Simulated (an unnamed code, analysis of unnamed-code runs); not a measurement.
## Al_Zn (+1) in a 56-atom cell of Al2ZnS4 (Fd-3m)

One charge state (+1) of a antisite in Al2ZnS4 (Fd-3m), run in a cell of 56 host atoms with 1 Zn taken out and 1 Al put in.

Method: plane-wave PAW DFT, PBEsol; relaxation and single points of a defect supercell at fixed charge in a uniform background, in the unnamed code.

**1. The starting structure**

The cell holds 56 atoms: 17 Al, 7 Zn and 32 S. Cell: a = 9.974 Å, b = 9.974 Å, c = 9.974 Å, α = 90.0°, β = 90.0°, γ = 90.0°. It derives from Al2ZnS4 (space group Fd-3m). Nearest the centre at fractional (0.750, 0.750, 0.250): Al20 at 0.00 Å, S56 at 2.32 Å, S52 at 2.32 Å, S28 at 2.32 Å, S36 at 2.32 Å, Al15 at 4.13 Å, Al2 at 4.13 Å, Al3 at 4.13 Å. The cell carries charge +1.

Known beforehand: the electronic dielectric constant, 6.54, and the static one, 11.03, from a response run on this crystal (DFPT, PBEsol) at that run's own cell.

The cell's shortest repeat is 10.0 Å.

**2. Relaxing the atoms, PBEsol**

Random displacements of about 0.05 Å break the site symmetry at the start, so that the relaxation can reach a distorted minimum if there is one. Forces are taken at the zone centre alone. The cell holds 1 electron fewer than the neutral one, with a uniform background that keeps it neutral on the whole.

The input, qp1.relax_smeared/input.yaml:

```yaml
crystal:
  lattice:
    - [9.97351626, 0.0, 0.0]
    - [0.0, 9.97351626, 0.0]
    - [0.0, 0.0, 9.97351626]
  atoms:
    - { symbol: Al, position: [0.375, 0.375, 0.625] }
    - { symbol: Al, position: [0.375, 0.875, 0.125] }
    - { symbol: Al, position: [0.875, 0.375, 0.125] }
    - { symbol: Al, position: [0.875, 0.875, 0.625] }
    - { symbol: Al, position: [0.375, 0.125, 0.875] }
    - { symbol: Al, position: [0.375, 0.625, 0.375] }
    - { symbol: Al, position: [0.875, 0.125, 0.375] }
    - { symbol: Al, position: [0.875, 0.625, 0.875] }
    - { symbol: Al, position: [0.125, 0.125, 0.625] }
    - { symbol: Al, position: [0.125, 0.625, 0.125] }
    - { symbol: Al, position: [0.625, 0.125, 0.125] }
    - { symbol: Al, position: [0.625, 0.625, 0.625] }
    - { symbol: Al, position: [0.125, 0.375, 0.875] }
    - { symbol: Al, position: [0.125, 0.875, 0.375] }
    - { symbol: Al, position: [0.625, 0.375, 0.375] }
    - { symbol: Al, position: [0.625, 0.875, 0.875] }
    - { symbol: Zn, position: [0.25, 0.25, 0.25] }
    - { symbol: Zn, position: [0.25, 0.75, 0.75] }
    - { symbol: Zn, position: [0.75, 0.25, 0.75] }
    - { symbol: Al, position: [0.75, 0.75, 0.25] }
    - { symbol: Zn, position: [0.0, 0.0, 0.0] }
    - { symbol: Zn, position: [0.0, 0.5, 0.5] }
    - { symbol: Zn, position: [0.5, 0.0, 0.5] }
    - { symbol: Zn, position: [0.5, 0.5, 0.0] }
    - { symbol: S, position: [0.38407402, 0.11592598, 0.11592598] }
    - { symbol: S, position: [0.38407402, 0.61592598, 0.61592598] }
    - { symbol: S, position: [0.88407402, 0.11592598, 0.61592598] }
    - { symbol: S, position: [0.88407402, 0.61592598, 0.11592598] }
    - { symbol: S, position: [0.36592598, 0.36592598, 0.86592598] }
    - { symbol: S, position: [0.36592598, 0.86592598, 0.36592598] }
    - { symbol: S, position: [0.86592598, 0.36592598, 0.36592598] }
    - { symbol: S, position: [0.86592598, 0.86592598, 0.86592598] }
    - { symbol: S, position: [0.38407402, 0.38407402, 0.38407402] }
    - { symbol: S, position: [0.38407402, 0.88407402, 0.88407402] }
    - { symbol: S, position: [0.88407402, 0.38407402, 0.88407402] }
    - { symbol: S, position: [0.88407402, 0.88407402, 0.38407402] }
    - { symbol: S, position: [0.36592598, 0.13407402, 0.63407402] }
    - { symbol: S, position: [0.36592598, 0.63407402, 0.13407402] }
    - { symbol: S, position: [0.86592598, 0.13407402, 0.13407402] }
    - { symbol: S, position: [0.86592598, 0.63407402, 0.63407402] }
    - { symbol: S, position: [0.13407402, 0.36592598, 0.63407402] }
    - { symbol: S, position: [0.13407402, 0.86592598, 0.13407402] }
    - { symbol: S, position: [0.63407402, 0.36592598, 0.13407402] }
    - { symbol: S, position: [0.63407402, 0.86592598, 0.63407402] }
    - { symbol: S, position: [0.13407402, 0.13407402, 0.86592598] }
    - { symbol: S, position: [0.13407402, 0.63407402, 0.36592598] }
    - { symbol: S, position: [0.63407402, 0.13407402, 0.36592598] }
    - { symbol: S, position: [0.63407402, 0.63407402, 0.86592598] }
    - { symbol: S, position: [0.11592598, 0.38407402, 0.11592598] }
    - { symbol: S, position: [0.11592598, 0.88407402, 0.61592598] }
    - { symbol: S, position: [0.61592598, 0.38407402, 0.61592598] }
    - { symbol: S, position: [0.61592598, 0.88407402, 0.11592598] }
    - { symbol: S, position: [0.11592598, 0.11592598, 0.38407402] }
    - { symbol: S, position: [0.11592598, 0.61592598, 0.88407402] }
    - { symbol: S, position: [0.61592598, 0.11592598, 0.88407402] }
    - { symbol: S, position: [0.61592598, 0.61592598, 0.38407402] }
  host:
    repeats: [1, 1, 1]
    atoms:
      - { symbol: Al, position: [0.375, 0.375, 0.625] }
      - { symbol: Al, position: [0.375, 0.875, 0.125] }
      # ... 54 more atoms of the perfect host
total_charge: 1
basis:
  ecutwfc: 420
  xc_grid: 2
hamiltonian:
  xc: pbesol
  pseudopotentials: { kind: paw, paw: { folder: soft_1 }, xc_functional: pbe }
kpoints:
  mp_grid: { grid: [1, 1, 1] }
scf:
  occupations: { method: fermi_dirac, width: 0.01 }
  max_iter: 80
output:
  forces: true
  charged_corrections:
    epsilon: 6.54
    static_epsilon: 11.03
    defect_position: [0.75, 0.75, 0.25]
relax:
  f_tol: 0.01
  max_steps: 80
  random_displacement: { amplitude: 0.05, seed: 1268 }
checkpoint:
  write: "../qp1.relax_smeared.run"
  compress: false
  write_wavefunctions: true
  write_every: 100000
```

Launch:

```console
dft run input.yaml --threads 4 --pin off --max-ram 7536MiB --backend cpu --events-out ev --progress --plain --runs-dir out
```

Numbers of over 12 decimals in the logs are rounded to 6 here.

What it wrote:

```text
[... repeated set-up lines and file paths are left out, and long positions are rounded to six places ...]
Engine: dft, aarch64-unknown-linux-gnu
Pseudopotentials: kind: paw
Pseudopotential: Al, paw, valence charge 3, recommended cutoff 420 eV (normal), soft_1/Al.paw
Pseudopotential: Zn, paw, valence charge 12, recommended cutoff 420 eV (normal), soft_1/Zn.paw
Pseudopotential: S, paw, valence charge 6, recommended cutoff 420 eV (normal), soft_1/S.paw
Functional definition: PBEsol
  exchange = pbesol_x
  correlation = pbesol_c
Crystal: 56 atoms, lattice volume = 992.076 Å³
Basis set: ecut = 420 eV, 19381 PW (Γ), exchange–correlation on 144×144×144 points (8 copies of the dense FFT grid, shifted against one another)
Bands: 219, of which v1, the nominal top of the filled ones, is band 163 counted from 1 (162 counted from 0)
Symmetry: 1 space group operations
k-points: 1
Non-local potential: Al, projectors of the file, l = 0: 2, l = 1: 2, l = 2: 1
Non-local potential: Zn, projectors of the file, l = 0: 2, l = 1: 2, l = 2: 3, l = 3: 1
Non-local potential: S, projectors of the file, l = 0: 2, l = 1: 2, l = 2: 1
PAW form: soft (Blöchl's): semilocal exchange-correlation on the pseudo side does not see the compensation charge
PAW frozen core: Al, regenerated for the run's functional, and the local potential with it (the file was generated under x = pbe(κ = 0.804, μ = 0.219515), c = pbe(β = 0.066725))
PAW frozen core: Zn, regenerated for the run's functional, and the local potential with it (the file was generated under x = pbe(κ = 0.804, μ = 0.219515), c = pbe(β = 0.066725))
PAW frozen core: S, regenerated for the run's functional, and the local potential with it (the file was generated under x = pbe(κ = 0.804, μ = 0.219515), c = pbe(β = 0.066725))
PAW one-centre angular grid: Al, 110 points (default); XC on 64 Gauss nodes
PAW one-centre angular grid: Zn, 590 points (default); XC on 64 Gauss nodes
PAW one-centre angular grid: S, 110 points (default); XC on 64 Gauss nodes
Initial density: superposition of atomic densities (chi_scale 0.1, normalization cell, long waves kept (reshape's long-wave potential 0.17 eV rms))
Initial wavefunctions: pseudopotential atomic-orbital guess
Functional: x = pbesol(κ = 0.804, μ = 0.123457), c = pbesol(β = 0.046)
SCF iter   1: F=—  HF=-60273.175789 eV  |F-HF|=—  |Δ(HF+E_count)|=         —  Δρ=5.55e-2  dr2=2.54e1  ethr=3.10e-3  ⟨swp⟩=9.0  Hψ=1196  notcnv=0  defer=21
preconditioner: auto → Resta (q_TF=auto, 2.266 Å⁻¹)  ε∞=4.6  [insulator: Δε(μ)=2.585 eV  Ē_g=11.204 eV  σ=0.010 eV  W_gap=1.00  n_scr=178 (ndim 8)  ℏωp=21.3 eV  f_vac=0.000  D(μ)=0.00/eV (n_scr^D=0)  ε∞_Penn≈4.6]
SCF iter   2: F=—  HF=-60266.708181 eV  |F-HF|=—  |Δ(HF+E_count)|=    6.47e0  Δρ=2.08e-2  dr2=4.27e0  ethr=3.10e-3  ⟨swp⟩=3.0  Hψ=393  notcnv=0  defer=51
SCF iter   3: F=—  HF=-60265.523110 eV  |F-HF|=—  |Δ(HF+E_count)|=    1.19e0  Δρ=1.29e-2  dr2=1.26e0  ethr=1.31e-3  ⟨swp⟩=3.0  Hψ=392  notcnv=0  defer=51
SCF iter   4: F=—  HF=-60265.211603 eV  |F-HF|=—  |Δ(HF+E_count)|=   3.12e-1  Δρ=5.26e-3  dr2=1.55e-1  ethr=3.86e-4  ⟨swp⟩=3.0  Hψ=391  notcnv=0  defer=51
SCF iter   5: F=—  HF=-60265.224160 eV  |F-HF|=—  |Δ(HF+E_count)|=   1.26e-2  Δρ=7.85e-4  dr2=6.98e-3  ethr=4.74e-5  ⟨swp⟩=3.0  Hψ=388  notcnv=0  defer=51
SCF iter   6: F=—  HF=-60265.225763 eV  |F-HF|=—  |Δ(HF+E_count)|=   1.60e-3  Δρ=5.21e-4  dr2=1.79e-3  ethr=2.14e-6  ⟨swp⟩=2.0  Hψ=303  notcnv=0  defer=51
SCF iter   7: F=—  HF=-60265.227453 eV  |F-HF|=—  |Δ(HF+E_count)|=   1.69e-3  Δρ=3.91e-4  dr2=9.31e-4  ethr=5.49e-7  ⟨swp⟩=2.0  Hψ=303  notcnv=0  defer=51
SCF iter   8: F=—  HF=-60265.227335 eV  |F-HF|=—  |Δ(HF+E_count)|=   1.18e-4  Δρ=7.41e-5  dr2=4.78e-5  ethr=2.86e-7  ⟨swp⟩=2.0  Hψ=285  notcnv=0  defer=51
SCF iter   9: F=—  HF=-60265.227370 eV  |F-HF|=—  |Δ(HF+E_count)|=   3.54e-5  Δρ=3.73e-5  dr2=7.35e-6  ethr=1.47e-8  ⟨swp⟩=2.0  Hψ=299  notcnv=0  defer=51
SCF iter  10: F=-60265.227374 eV  HF=-60265.227375 eV  |F-HF|=8.35e-7  |Δ(HF+E_count)|=   4.06e-6  Δρ=1.07e-5  dr2=6.79e-7  ethr=7.67e-10  ⟨swp⟩=5.0  Hψ=762  notcnv=0
SCF 1 converged in 10 iterations: F = -60265.227374 eV  dr2 = 6.79e-7
  greatest PAW one-centre occupation: 0.983 electrons in one spin orbital (limit 2), on the Zn atom at site 16 (counted from 0), in its partial waves of l = 2
relax step   1: F+E_penalty+E_count = -60265.22737371 eV  Δ(F+E_penalty+E_count) = +0.000e0 eV  max|allowed force component| = 1.140e0 eV/Å  Δτ_max = 0.0000 Å  (10 SCF iters, dr2 threshold 2.50e-6 eV, accepted)
[... the SCF cycles and remarks between the steps are left out from here to the last step ...]
relax step   2: F+E_penalty+E_count = -60265.90238833 eV  Δ(F+E_penalty+E_count) = -6.750e-1 eV  max|allowed force component| = 5.132e-1 eV/Å  Δτ_max = 0.0689 Å  (7 SCF iters, dr2 threshold 8.12e-5 eV, accepted)
relax step   3: F+E_penalty+E_count = -60266.07146543 eV  Δ(F+E_penalty+E_count) = -1.691e-1 eV  max|allowed force component| = 2.001e-2 eV/Å  Δτ_max = 0.0579 Å  (6 SCF iters, dr2 threshold 1.65e-5 eV, accepted)
relax step   4: F+E_penalty+E_count = -60266.07146733 eV  Δ(F+E_penalty+E_count) = -1.903e-6 eV  max|allowed force component| = 1.980e-2 eV/Å  Δτ_max = 0.0000 Å  (4 SCF iters, accepted)
SCF iter   1: F=—  HF=-60266.070314 eV  |F-HF|=—  |Δ(HF+E_count)|=         —  Δρ=2.11e-4  dr2=2.86e-4  ethr=9.27e-7  ⟨swp⟩=5.0  Hψ=603  notcnv=0  defer=51
SCF iter   2: F=—  HF=-60266.070252 eV  |F-HF|=—  |Δ(HF+E_count)|=   6.18e-5  Δρ=1.10e-4  dr2=6.64e-5  ethr=8.78e-8  ⟨swp⟩=2.0  Hψ=310  notcnv=0  defer=51
SCF iter   3: F=—  HF=-60266.071738 eV  |F-HF|=—  |Δ(HF+E_count)|=   1.49e-3  Δρ=2.60e-5  dr2=4.00e-6  ethr=2.04e-8  ⟨swp⟩=2.0  Hψ=299  notcnv=0  defer=51
SCF iter   4: F=—  HF=-60266.071737 eV  |F-HF|=—  |Δ(HF+E_count)|=   1.31e-6  Δρ=1.25e-5  dr2=9.74e-7  ethr=1.23e-9  ⟨swp⟩=3.0  Hψ=317  notcnv=0  defer=51
SCF iter   5: F=—  HF=-60266.071737 eV  |F-HF|=—  |Δ(HF+E_count)|=   2.57e-7  Δρ=4.23e-6  dr2=1.36e-7  ethr=2.99e-10  ⟨swp⟩=2.0  Hψ=251  notcnv=0  defer=51
SCF iter   6: F=-60266.071736 eV  HF=-60266.071736 eV  |F-HF|=1.18e-8  |Δ(HF+E_count)|=   2.63e-8  Δρ=1.33e-6  dr2=1.50e-8  ethr=3.07e-11  ⟨swp⟩=4.0  Hψ=680  notcnv=0
SCF 5 converged in 6 iterations: F = -60266.071736 eV  dr2 = 1.50e-8
relax step   5: F+E_penalty+E_count = -60266.07173647 eV  Δ(F+E_penalty+E_count) = -2.691e-4 eV  max|allowed force component| = 1.739e-3 eV/Å  Δτ_max = 0.0046 Å  (6 SCF iters, accepted)
NSCF: frozen V_eff on 1 k-points
the band table was solved once a step of the walk had ended and its energy, with any forces and stress, was formed, with the checks that follow a solve (1157 applications of the Hamiltonian). They found nothing against the state; [...]
SCF converged after 6 iterations
Free energy (F): -60266.071736 eV
Harris-Foulkes:  -60266.071736 eV  (|F-HF|=1.18e-8)
Internal energy: -60266.071736 eV  (E = F + TS)
E sigma→0 (E₀):  -60266.071736 eV
Fermi energy:    7.316400 eV
--- Per-component energies (eV) ---
  E_band       = 295.536340
  E_kinetic    = 4869.807074
  E_local      = -20154.822105  (includes V_loc(G=0)·N_el)
  E_nonlocal   = 7002.539522
  E_hartree    = 7707.389064
  E_xc         = -4022.773067
  E_vxc        = -3537.009079  (∫ρ·V_xc dr)
  E_paw        = -39731.569166  (= ΣΔE_a)
  E_vpaw       = -3299.761437  (= ΣTr[D̂ρ^β])
  E_aug_tail   = -0.001642  (compensation charges beyond the density's cutoff)
  E_ewald      = -15944.530651
  E_core_change = 7.889235  (= ΣΔE_core)
  E_smearing   = -0.000000  (= −TS)
  E_closure    = -0.000000  (closes the sum)
  E_deformation_potential = 13.394793  (in the stress; not in F)
  Σ components = -60266.071736   (vs F -60266.071736, Δ=0.00e0)
--- Forces (eV/Å), atoms counted from 1 ---
  atom   1  Al    -0.00004576    -0.00040843    -0.00001837
  atom   2  Al     0.00127223    -0.00068881     0.00066822
  atom   3  Al    -0.00094316     0.00067529     0.00059504
  [... 4 atoms left out ...]
  atom   8  Al    -0.00067594     0.00012792     0.00132592
  [... 6 atoms left out ...]
  atom  15  Al     0.00050610     0.00065885    -0.00032490
  atom  16  Al     0.00021697    -0.00040765     0.00091450
  [... 3 atoms left out ...]
  atom  20  Al     0.00074254     0.00035574    -0.00035215
  [... 7 atoms left out ...]
  atom  28  S      0.00031830     0.00002759     0.00014714
  [... 7 atoms left out ...]
  atom  36  S      0.00046767    -0.00031912     0.00059893
  [... 15 atoms left out ...]
  atom  52  S     -0.00045815    -0.00043061    -0.00032797
  [... 3 atoms left out ...]
  atom  56  S     -0.00097778    -0.00003456    -0.00029808
  max |Σ_I F_I| component: 2.20e-5 eV/Å
--- Charged-cell corrections in eV (Makov–Payne, q = +1.000 e, ε = 11.030) ---
  F (periodic)     = -60266.071736  (uncorrected; the corrections below are reported, never added to it)
  E_corr1          = +0.185696  (monopole, q²α_M/2εL)
  F Makov-Payne    = -60265.886040  (F + E_corr1; no measured alignment; for a localised charge, not one spread in a band: unchecked)
  no potential alignment in this run, which stands beside a crystal: run the host's input off dft write-host-input, and read the two finished runs by dft place-levels (neither reads a slab, a wire or a sheet, whose cell leaves a vacuum)
--- Band table (eV) ---
  k-point 0: bands = ["-7.7149", "-6.9081", "-6.9081", "-6.8980", [... 211 left out ...] "13.4409", "13.4410", "13.4410", "13.5584"]
--- Relaxed structure (5 steps of the walk, 5 accepted, 0 SCFs on fresh bases) ---
  F+E_penalty+E_count = -60266.07173647 eV   max|allowed force component| = 1.739e-3 eV/Å
  atoms:
    - { symbol: Al, position: [0.375380, 0.375035, 0.624993] }
    - { symbol: Al, position: [0.372420, 0.874600, 0.125430] }
    - { symbol: Al, position: [0.874945, 0.372083, 0.125434] }
    [... 4 atoms left out ...]
    - { symbol: Al, position: [0.874943, 0.625197, 0.872311] }
    [... 6 atoms left out ...]
    - { symbol: Al, position: [0.625550, 0.372075, 0.374825] }
    - { symbol: Al, position: [0.625558, 0.874587, 0.872333] }
    [... 3 atoms left out ...]
    - { symbol: Al, position: [0.750228, 0.749886, 0.250134] }
    [... 7 atoms left out ...]
    - { symbol: S, position: [0.881864, 0.618268, 0.118498] }
    [... 7 atoms left out ...]
    - { symbol: S, position: [0.881863, 0.881519, 0.381750] }
    [... 15 atoms left out ...]
    - { symbol: S, position: [0.618619, 0.881534, 0.118510] }
    [... 3 atoms left out ...]
    - { symbol: S, position: [0.618622, 0.618262, 0.381772] }
```

Wall time 21 s (4 threads of Arm Neoverse V2, shared host); peak memory 1 GiB; 80 s of CPU time.

Step by step:

```
step  energy less that of the first step (eV)  largest force component (eV/Å)
   1                                   0.0000                          1.1401
   2                                  -0.6750                          0.5132
   3                                  -0.8441                          0.0200
   4                                  -0.8441                          0.0198
   5                                  -0.8444                          0.0017
```

The atoms that moved most (Å, from the sites as typed, ahead of the random displacement, the mean shift of all atoms taken out):

```
atom      dx      dy      dz  length
 S36  -0.024  -0.024  -0.024   0.042
 S28  -0.024   0.024   0.024   0.042
 S52   0.024  -0.024   0.024   0.042
 S56   0.024   0.024  -0.024   0.042
Al11   0.003   0.028   0.003   0.029
Al14   0.028  -0.003  -0.003   0.029
 Al6  -0.028   0.003  -0.003   0.029
Al12   0.003   0.003   0.028   0.028
```

The largest force component ends at 0.0017 eV/Å, within the tolerance of 0.01 eV/Å. The energy fell by 0.84 eV, counted from the randomly displaced start.

Neighbours of Al20 at the end:

```
atom  distance (Å)
 S56         2.274
 S52         2.274
 S36         2.274
 S28         2.274
 S30         4.155
 S43         4.155
 S38         4.155
 S48         4.155
 S47         4.155
 S40         4.155
 S46         4.155
 S31         4.156
 S42         4.156
 S39         4.156
 S44         4.156
 S32         4.156
```

(Continued in part 2 of 2.)

[Logs are printed without paths, hosts, clocks, repeated set-up lines and the standing remarks that a program may print on its own settings, such as how far it seeks lower states.]

[Hosts, paths, dates, database ids (printed as entryN), source tags and the programs' standing remarks are cut or masked in the printed files.]

[A defect's name tells the site on which it was built; relaxed atoms can leave that site.]

[For some hosts the program warned that the k-mesh of the response run may be too coarse for force constants and the static dielectric constant; such warnings are not shown here.]
